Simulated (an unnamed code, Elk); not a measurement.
# Optical response of a layer of MoSeS (model structure)

Aim: how much light one layer of MoSeS (model structure) absorbs, and at which energies. The cell was made here by substitution or stacking, whether or not such a phase is known. The cell is first relaxed with the unnamed code.

Program: Elk 11.2.3 (patched build). Level of theory: DFT, PBE, all-electron APW+lo, Dirac cores, scalar-relativistic bands, independent-particle optical response without local fields. Results are calculated unless marked as measured.

### Step 1. The starting structure

The cell holds 3 atoms: 1 Mo, 1 Se and 1 S. Its edges and angles: a = 3.289 Å, b = 3.289 Å, c = 30.142 Å, α = 90.0°, β = 90.0°, γ = 60.0°. The S of the upper face replaced by Se in a single layer of MoS2. Vacuum lies along c. The height across the vacuum is the one that the program set for its solve, not the one typed.

### Step 2. Relaxation

The structure was built or cut out here, so it is relaxed before any spectrum is computed.

This step: DFT, PBE, plane-wave PAW, default files, scalar-relativistic, relaxation (unnamed code).

input.yaml reads:

```yaml
crystal:
  lattice:
    - [3.28860577, 0.0, 0.0]
    - [1.64430288, 2.84801614, 0.0]
    - [0.0, 0.0, 19.05749833]
  atoms:
    - { symbol: Mo, position: [0.33333333, 0.33333333, 0.5] }
    - { symbol: Se, position: [0.66666667, 0.66666667, 0.58319284] }
    - { symbol: S, position: [0.0, 0.0, 0.41680716] }
  periodic: [true, true, false]
kpoints:
  mp_grid: { grid: [8, 8, 1] }
scf:
  occupations: { method: fermi_dirac, width: 0.05 }
hamiltonian:
  xc: pbe
output:
  forces: true
  stress: true
relax:
  f_tol: 0.02
  max_steps: 50
  cell: {}
```

Run with:

```bash
dft run input.yaml --threads 2 --pin off --max-ram 5120MiB --backend cpu --events-out ev --progress --plain --runs-dir out
```

Numbers of over 12 decimals in the logs are rounded to 6 here.

Output:

```text
Warning: crystal.periodic: the lattice vector that does not repeat stood 0.000° off the slab's normal, 19.057 Å along it as the deck builds it. The run solves the slab on a vector along the normal, 30.142 Å long, with every atom where it was (on the deck's vector they left 15.89 Å outside them, and the widest stretch free of ions among them is 1.59 Å). A fractional position that the run reports is one of the run's ce [...]
crystal.periodic: the lattice vector that does not repeat stood 0.000° off the slab's normal, 19.057 Å along it as the deck builds it. The run solves the slab on a vector along the normal, 30.142 Å long, with every atom where it was (on the deck's vector they left 15.89 Å outside them, and the widest stretch free of ions among them is 1.59 Å). A fractional position that the run reports is one of the run's cell, which [...]
Engine: dft, aarch64-unknown-linux-gnu
Pseudopotentials: kind: paw
Pseudopotential: Mo, paw, valence charge 14, recommended cutoff 420 eV (normal), Mo.paw
Pseudopotential: Se, paw, valence charge 16, recommended cutoff 420 eV (normal), Se.paw
Pseudopotential: S, paw, valence charge 6, recommended cutoff 420 eV (normal), S.paw
Functional definition: PBE
  parameter kappa = 0.804
  parameter beta = 0.066725
  exchange = pbe_x(kappa = kappa, mu = beta*pi^2/3)
  correlation = pbe_c(beta = beta)
Crystal: 3 atoms, lattice volume = 282.308 Å³
Basis set: ecut = 420 eV, 5609 PW (Γ), exchange–correlation on 48×48×432 points (8 copies of the dense FFT grid, shifted against one another)
Bands: 22, of which v1, the nominal top of the filled ones, is band 18 counted from 1 (17 counted from 0)
Symmetry: 6 space group operations
Space group: P3m1 (ITA 156), of the structure as read, at distance tolerance 6.6e-5 Å
k-points: 10 of 64 (time reversal used)
Non-local potential: Mo, projectors of the file, l = 0: 3, l = 1: 2, l = 2: 2, l = 3: 1
Non-local potential: Se, projectors of the file, l = 0: 2, l = 1: 2, l = 2: 3, l = 3: 1
Non-local potential: S, projectors of the file, l = 0: 2, l = 1: 2, l = 2: 2
PAW form: soft (Blöchl's): semilocal exchange-correlation on the pseudo side does not see the compensation charge
PAW one-centre angular grid: Mo, 590 points (default); XC on 64 Gauss nodes
PAW one-centre angular grid: Se, 590 points (default); XC on 64 Gauss nodes
PAW one-centre angular grid: S, 110 points (default); XC on 64 Gauss nodes
Initial density: superposition of atomic densities (neutral atoms: chi_scale 0, normalization atom), corrected by the library's trained network
Initial wavefunctions: pseudopotential atomic-orbital guess
Functional: x = pbe(κ = 0.804, μ = 0.219515), c = pbe(β = 0.066725)
SCF iter   1: F=—  HF=-11328.576556 eV  |F-HF|=—  |Δ(HF+E_count)|=         —  Δρ=3.28e-3  dr2=1.21e-1  ethr=1.77e-3  ⟨swp⟩=13.7  Hψ=1772  notcnv=0
preconditioner: auto → LDOS  [insulator: Δε(μ)=0.264 eV  Ē_g=7.633 eV  σ=0.050 eV  W_gap=0.78  n_scr=18 (ndim 8)  ℏωp=9.4 eV  f_vac=0.769  D(μ)=1.37/eV (n_scr^D=8)  ε∞_Penn≈2.5  β→1.0]
SCF iter   2: F=—  HF=-11328.568483 eV  |F-HF|=—  |Δ(HF+E_count)|=   8.07e-3  Δρ=1.55e-3  dr2=1.84e-2  ethr=3.36e-4  ⟨swp⟩=3.5  Hψ=455  notcnv=0
SCF iter   3: F=—  HF=-11328.565974 eV  |F-HF|=—  |Δ(HF+E_count)|=   2.51e-3  Δρ=2.00e-4  dr2=2.15e-4  ethr=5.12e-5  ⟨swp⟩=3.0  Hψ=360  notcnv=0
SCF iter   4: F=—  HF=-11328.566048 eV  |F-HF|=—  |Δ(HF+E_count)|=   7.44e-5  Δρ=5.33e-5  dr2=1.05e-5  ethr=5.98e-7  ⟨swp⟩=3.4  Hψ=508  notcnv=0
SCF iter   5: F=—  HF=-11328.566065 eV  |F-HF|=—  |Δ(HF+E_count)|=   1.68e-5  Δρ=1.39e-5  dr2=1.22e-6  ethr=2.92e-8  ⟨swp⟩=3.4  Hψ=416  notcnv=0
SCF iter   6: F=-11328.566065 eV  HF=-11328.566065 eV  |F-HF|=1.56e-7  |Δ(HF+E_count)|=   5.05e-7  Δρ=4.49e-6  dr2=4.98e-8  ethr=2.78e-10  ⟨swp⟩=6.3  Hψ=1377  notcnv=0
SCF 1 converged in 6 iterations: F = -11328.566065 eV  dr2 = 4.98e-8
  greatest PAW one-centre occupation: 1.000 electrons in one spin orbital (limit 2), on the Se atom at site 1 (counted from 0), in its partial waves of l = 2
relax step   1: F+E_penalty+E_count = -11328.56606549 eV  Δ(F+E_penalty+E_count) = +0.000e0 eV  max|allowed force component| = 2.476e0 eV/Å  Δτ_max = 0.0000 Å  P = +1.012 N/m  Ω = 282.308 Å³  fix = [c, alpha, beta]  reactions: c +0.000 N/m  (6 SCF iters, dr2 threshold 1.00e-7 eV, accepted)
Crystal: 3 atoms, lattice volume = 277.169 Å³
Basis set: ecut = 420 eV, 5513 PW (Γ), exchange–correlation on 48×48×432 points (8 copies of the dense FFT grid, shifted against one another)
Initial density: handed on by an earlier stage of this run
Initial wavefunctions: those handed on with the density
iter 1 solved again at ethr=2.27e-4 eV; its pass at ethr=3.10e-3 eV (dr2=8.18e-2 eV) is discarded
SCF iter   1: F=—  HF=-11328.745961 eV  |F-HF|=—  |Δ(HF+E_count)|=         —  Δρ=4.51e-3  dr2=7.66e-2  ethr=2.27e-4  ⟨swp⟩=3.0  Hψ=1720  notcnv=0
preconditioner: auto → LDOS  [insulator: Δε(μ)=0.272 eV  Ē_g=7.518 eV  σ=0.050 eV  W_gap=0.88  n_scr=18 (ndim 8)  ℏωp=9.5 eV  f_vac=0.763  D(μ)=0.69/eV (n_scr^D=6)  ε∞_Penn≈2.6  β→1.0]
SCF iter   2: F=—  HF=-11328.749091 eV  |F-HF|=—  |Δ(HF+E_count)|=   3.13e-3  Δρ=3.27e-3  dr2=1.07e-1  ethr=2.13e-4  ⟨swp⟩=3.6  Hψ=470  notcnv=0
SCF iter   3: F=—  HF=-11328.735788 eV  |F-HF|=—  |Δ(HF+E_count)|=   1.33e-2  Δρ=8.13e-4  dr2=6.56e-3  ethr=2.13e-4  ⟨swp⟩=3.3  Hψ=403  notcnv=0
SCF iter   4: F=—  HF=-11328.734946 eV  |F-HF|=—  |Δ(HF+E_count)|=   8.42e-4  Δρ=1.68e-4  dr2=1.59e-4  ethr=1.82e-5  ⟨swp⟩=3.1  Hψ=405  notcnv=0
SCF iter   5: F=—  HF=-11328.734878 eV  |F-HF|=—  |Δ(HF+E_count)|=   6.80e-5  Δρ=5.25e-5  dr2=1.51e-5  ethr=4.42e-7  ⟨swp⟩=4.3  Hψ=541  notcnv=0
SCF iter   6: F=—  HF=-11328.734879 eV  |F-HF|=—  |Δ(HF+E_count)|=   1.19e-6  Δρ=1.66e-5  dr2=1.42e-6  ethr=4.18e-8  ⟨swp⟩=3.1  Hψ=429  notcnv=0
SCF iter   7: F=-11328.734880 eV  HF=-11328.734880 eV  |F-HF|=9.51e-8  |Δ(HF+E_count)|=   3.49e-7  Δρ=4.40e-6  dr2=3.71e-8  ethr=8.33e-10  ⟨swp⟩=7.9  Hψ=1086  notcnv=0
SCF 2 converged in 7 iterations: F = -11328.734880 eV  dr2 = 3.71e-8
relax step   2: F+E_penalty+E_count = -11328.73487966 eV  Δ(F+E_penalty+E_count) = -1.688e-1 eV  max|allowed force component| = 3.867e-1 eV/Å  Δτ_max = 0.1283 Å  P = -1.861 N/m  Ω = 277.169 Å³  energy of the carried Pulay correction = +1.327e-4 eV  fix = [c, alpha, beta]  reactions: c -0.000 N/m  (7 SCF iters, dr2 threshold 3.00e-7 eV, accepted)
Crystal: 3 atoms, lattice volume = 272.344 Å³
Basis set: ecut = 420 eV, 5429 PW (Γ), exchange–correlation on 48×48×432 points (8 copies of the dense FFT grid, shifted against one another)
iter 1 solved again at ethr=3.09e-5 eV; its pass at ethr=3.10e-3 eV (dr2=1.11e-2 eV) is discarded
SCF iter   1: F=—  HF=-11328.747431 eV  |F-HF|=—  |Δ(HF+E_count)|=         —  Δρ=1.07e-3  dr2=1.26e-2  ethr=3.09e-5  ⟨swp⟩=2.4  Hψ=1652  notcnv=0
preconditioner: auto → LDOS  [insulator: Δε(μ)=0.287 eV  Ē_g=7.652 eV  σ=0.050 eV  W_gap=0.89  n_scr=18 (ndim 8)  ℏωp=9.5 eV  f_vac=0.764  D(μ)=0.55/eV (n_scr^D=4)  ε∞_Penn≈2.6  β→1.0]
SCF iter   2: F=—  HF=-11328.748862 eV  |F-HF|=—  |Δ(HF+E_count)|=   1.43e-3  Δρ=1.42e-3  dr2=2.46e-2  ethr=3.09e-5  ⟨swp⟩=2.1  Hψ=343  notcnv=0
SCF iter   3: F=—  HF=-11328.745961 eV  |F-HF|=—  |Δ(HF+E_count)|=   2.90e-3  Δρ=1.92e-4  dr2=4.34e-4  ethr=3.09e-5  ⟨swp⟩=2.1  Hψ=312  notcnv=0
SCF iter   4: F=—  HF=-11328.746033 eV  |F-HF|=—  |Δ(HF+E_count)|=   7.20e-5  Δρ=7.66e-5  dr2=5.87e-5  ethr=1.20e-6  ⟨swp⟩=3.4  Hψ=405  notcnv=0
SCF iter   5: F=—  HF=-11328.746009 eV  |F-HF|=—  |Δ(HF+E_count)|=   2.45e-5  Δρ=2.70e-5  dr2=4.59e-6  ethr=1.63e-7  ⟨swp⟩=3.1  Hψ=328  notcnv=0
SCF iter   6: F=—  HF=-11328.746009 eV  |F-HF|=—  |Δ(HF+E_count)|=   3.03e-8  Δρ=1.07e-5  dr2=1.04e-6  ethr=1.28e-8  ⟨swp⟩=3.9  Hψ=513  notcnv=0
SCF iter   7: F=-11328.746008 eV  HF=-11328.746008 eV  |F-HF|=4.64e-8  |Δ(HF+E_count)|=   1.59e-7  Δρ=3.03e-6  dr2=5.98e-8  ethr=8.33e-10  ⟨swp⟩=7.1  Hψ=1043  notcnv=0
SCF 3 converged in 7 iterations: F = -11328.746008 eV  dr2 = 5.98e-8
relax step   3: F+E_penalty+E_count = -11328.74600830 eV  Δ(F+E_penalty+E_count) = -1.113e-2 eV  max|allowed force component| = 3.006e-1 eV/Å  Δτ_max = 0.0202 Å  P = +0.221 N/m  Ω = 272.344 Å³  energy of the carried Pulay correction = +2.594e-4 eV  fix = [c, alpha, beta]  reactions: c +0.000 N/m  (7 SCF iters, dr2 threshold 3.00e-7 eV, accepted)
[...]
relax step   4: F+E_penalty+E_count = -11328.74940418 eV  Δ(F+E_penalty+E_count) = -3.396e-3 eV  max|allowed force component| = 1.695e-2 eV/Å  Δτ_max = 0.0149 Å  P = -0.037 N/m  Ω = 271.631 Å³  energy of the carried Pulay correction = +2.783e-4 eV  fix = [c, alpha, beta]  reactions: c -0.000 N/m  (6 SCF iters, dr2 threshold 3.00e-7 eV, accepted)
Initial wavefunctions: pseudopotential atomic-orbital guess (no wavefunctions were taken with the density)
iter 1 solved again at ethr=6.88e-8 eV; its pass at ethr=3.10e-3 eV (dr2=2.48e-5 eV) is discarded
SCF iter   1: F=—  HF=-11328.749159 eV  |F-HF|=—  |Δ(HF+E_count)|=         —  Δρ=2.38e-5  dr2=2.51e-7  ethr=6.88e-8  ⟨swp⟩=6.6  Hψ=2779  notcnv=0
preconditioner: auto → LDOS  [insulator: Δε(μ)=0.271 eV  Ē_g=7.638 eV  σ=0.050 eV  W_gap=0.87  n_scr=18 (ndim 8)  ℏωp=9.6 eV  f_vac=0.764  D(μ)=0.68/eV (n_scr^D=6)  ε∞_Penn≈2.6  β→1.0]
SCF iter   2: F=—  HF=-11328.749128 eV  |F-HF|=—  |Δ(HF+E_count)|=   3.10e-5  Δρ=5.01e-6  dr2=1.87e-7  ethr=6.96e-10  ⟨swp⟩=3.9  Hψ=553  notcnv=0
SCF iter   3: F=—  HF=-11328.749128 eV  |F-HF|=—  |Δ(HF+E_count)|=   3.49e-8  Δρ=2.35e-6  dr2=8.08e-8  ethr=5.21e-10  ⟨swp⟩=2.9  Hψ=438  notcnv=0
SCF iter   4: F=—  HF=-11328.749128 eV  |F-HF|=—  |Δ(HF+E_count)|=   2.11e-9  Δρ=6.45e-7  dr2=2.63e-9  ethr=2.25e-10  ⟨swp⟩=2.2  Hψ=315  notcnv=0
SCF iter   5: F=—  HF=-11328.749128 eV  |F-HF|=—  |Δ(HF+E_count)|=  2.36e-10  Δρ=1.94e-7  dr2=2.21e-10  ethr=7.31e-12  ⟨swp⟩=3.2  Hψ=509  notcnv=0
SCF iter   6: F=—  HF=-11328.749128 eV  |F-HF|=—  |Δ(HF+E_count)|=  3.67e-10  Δρ=5.79e-8  dr2=2.32e-11  ethr=1.00e-12  ⟨swp⟩=3.3  Hψ=402  notcnv=0
SCF iter   7: F=-11328.749128 eV  HF=-11328.749128 eV  |F-HF|=1.02e-10  |Δ(HF+E_count)|=  2.55e-11  Δρ=1.21e-8  dr2=2.31e-13  ethr=1.00e-12  ⟨swp⟩=9.8  Hψ=1343  notcnv=0
SCF 5 converged in 7 iterations: F = -11328.749128 eV  dr2 = 2.31e-13
relax step   5: F+E_penalty+E_count = -11328.74912822 eV  Δ(F+E_penalty+E_count) = +2.760e-4 eV  max|allowed force component| = 1.691e-2 eV/Å  Δτ_max = 0.0000 Å  P = -0.037 N/m  Ω = 271.631 Å³  fix = [c, alpha, beta]  reactions: c -0.000 N/m  stress off target by 3.69e-2 N/m on what of the cell is left free  SCF on the basis re-selected at this cell (its energy is not comparable with the rows above)  (7 SCF iters)
basis re-selected at this cell: Δ(F+E_penalty+E_count) = +2.760e-4 eV, ΔP = +0.000 N/m vs the last step (what re-selecting the basis moved, of the pressure what is left beyond the Pulay correction that the steps carried, after the strain that the cell walked since its last selection, with what the two solves' SCF thresholds leave and, on support functions, any second-order correction that the steps lacked; it is no m [...]
SCF converged after 7 iterations
Free energy (F): -11328.749128 eV
Harris-Foulkes:  -11328.749128 eV  (|F-HF|=1.02e-10)
Internal energy: -11328.741849 eV  (E = F + TS)
E sigma→0 (E₀):  -11328.745489 eV
Entropy (-TS):   -0.007279 eV (-2.426 meV/atom)
Fermi energy:    -4.844290 eV
--- Per-component energies (eV) ---
  E_band       = -1097.644844
  E_kinetic    = 665.931674
  E_local      = -81621.643773  (includes V_loc(G=0)·N_el)
  E_nonlocal   = -423.907617
  E_hartree    = 40313.359809
  E_xc         = -384.598486
  E_vxc        = -414.372978  (∫ρ·V_xc dr)
  E_paw        = -5713.081568  (= ΣΔE_a)
  E_vpaw       = 69.628739  (= ΣTr[D̂ρ^β])
  E_aug_tail   = -0.000549  (compensation charges beyond the density's cutoff)
  E_ewald      = 35835.198662
  E_smearing   = -0.007279  (= −TS)
  E_closure    = -0.000000  (closes the sum)
  Σ components = -11328.749128   (vs F -11328.749128, Δ=0.00e0)
--- Forces (eV/Å), atoms counted from 1 ---
  atom   1  Mo    -0.00000000     0.00000000     0.01691208
  atom   2  Se    -0.00000000     0.00000000    -0.00626634
  atom   3  S      0.00000000    -0.00000000    -0.01064545
  max |Σ_I F_I| component: 2.96e-7 eV/Å
--- 2D stress c σ (N/m, compression-positive) ---
       -0.036946       0.000000      -0.000000
        0.000000      -0.036946      -0.000000
       -0.000000      -0.000000      -0.000000
  P = ½ c Tr σ = -0.0369 N/m
--- Relaxed structure (4 steps of the walk, 4 accepted, 1 SCFs on fresh bases) ---
  F+E_penalty+E_count = -11328.74912822 eV   max|allowed force component| = 1.691e-2 eV/Å   (the final SCF, on the basis selected at the relaxed cell)
  cell:  # Å, volume = 271.6315 Å³
    - [3.225821, 2.8316383353755955e-9, 0]
    - [1.612910, 2.793643, 0]
    - [0, 0, 30.141790]
  atoms:
    - { symbol: Mo, position: [0.333333, 0.333333, 0.313393] }
    - { symbol: Se, position: [0.666667, 0.666667, 0.372621] }
    - { symbol: S, position: [0, -3.911438992538194e-19, 0.262378] }
```

Elapsed: 14 s, on 2 threads of Arm Neoverse V2, shared host; peak memory 0.47 GiB.

With the open boundary the program solves in a cell lengthened to 30.1 Å along the normal; volumes below are of that cell.

Relaxation path:

```
step  energy less that of the first step (eV)  largest force component (eV/Å)  volume (Å³)
   1                                   0.0000                          2.4758       282.31
   2                                  -0.1688                          0.3867       277.17
   3                                  -0.1799                          0.3006       272.34
   4                                  -0.1833                          0.0169       271.63
  5*                                  -0.1831                          0.0169       271.63
```

Relaxation steps marked * repeat the geometry before them on a plane-wave basis chosen anew for their cell, so energy and pressure can jump there.

Forces are held to the 6 operations that the run works with; a distortion that breaks them can't arise in this run.

```
cell as run  before  after  change
      a (Å)   3.289  3.226  -1.9 %
      b (Å)   3.289  3.226  -1.9 %
```

The atoms that moved most (Å, along periodic axes as changes of fractional coordinates times the final cell, across vacuum about the mean position):

```
atom     dx     dy      dz  length
 Se2  0.000  0.000   0.117   0.117
 Mo1  0.000  0.000  -0.083   0.083
  S3  0.000  0.000  -0.035   0.035
```

Final coordinates:

```
Mo Se S
1.0
     3.22582    0.00000    0.00000
     1.61291    2.79364    0.00000
     0.00000    0.00000   30.14179
Mo Se S
1 1 1
Direct
  0.33333 0.33333 0.31339
  0.66667 0.66667 0.37262
  0.00000 0.00000 0.26238
```

The relaxation ends with a largest force component of 0.017 eV/Å.

(Part 1 of 2 ends here.)

[Machine, clock and banner lines and Python warnings are left out of the logs.]

[Logs are printed without paths, hosts, clocks, repeated set-up lines and the standing remarks that a program may print on its own settings, such as how far it seeks lower states.]

[Hosts, paths, dates, database ids (printed as entryN), source tags and the programs' standing remarks are cut or masked in the printed files.]
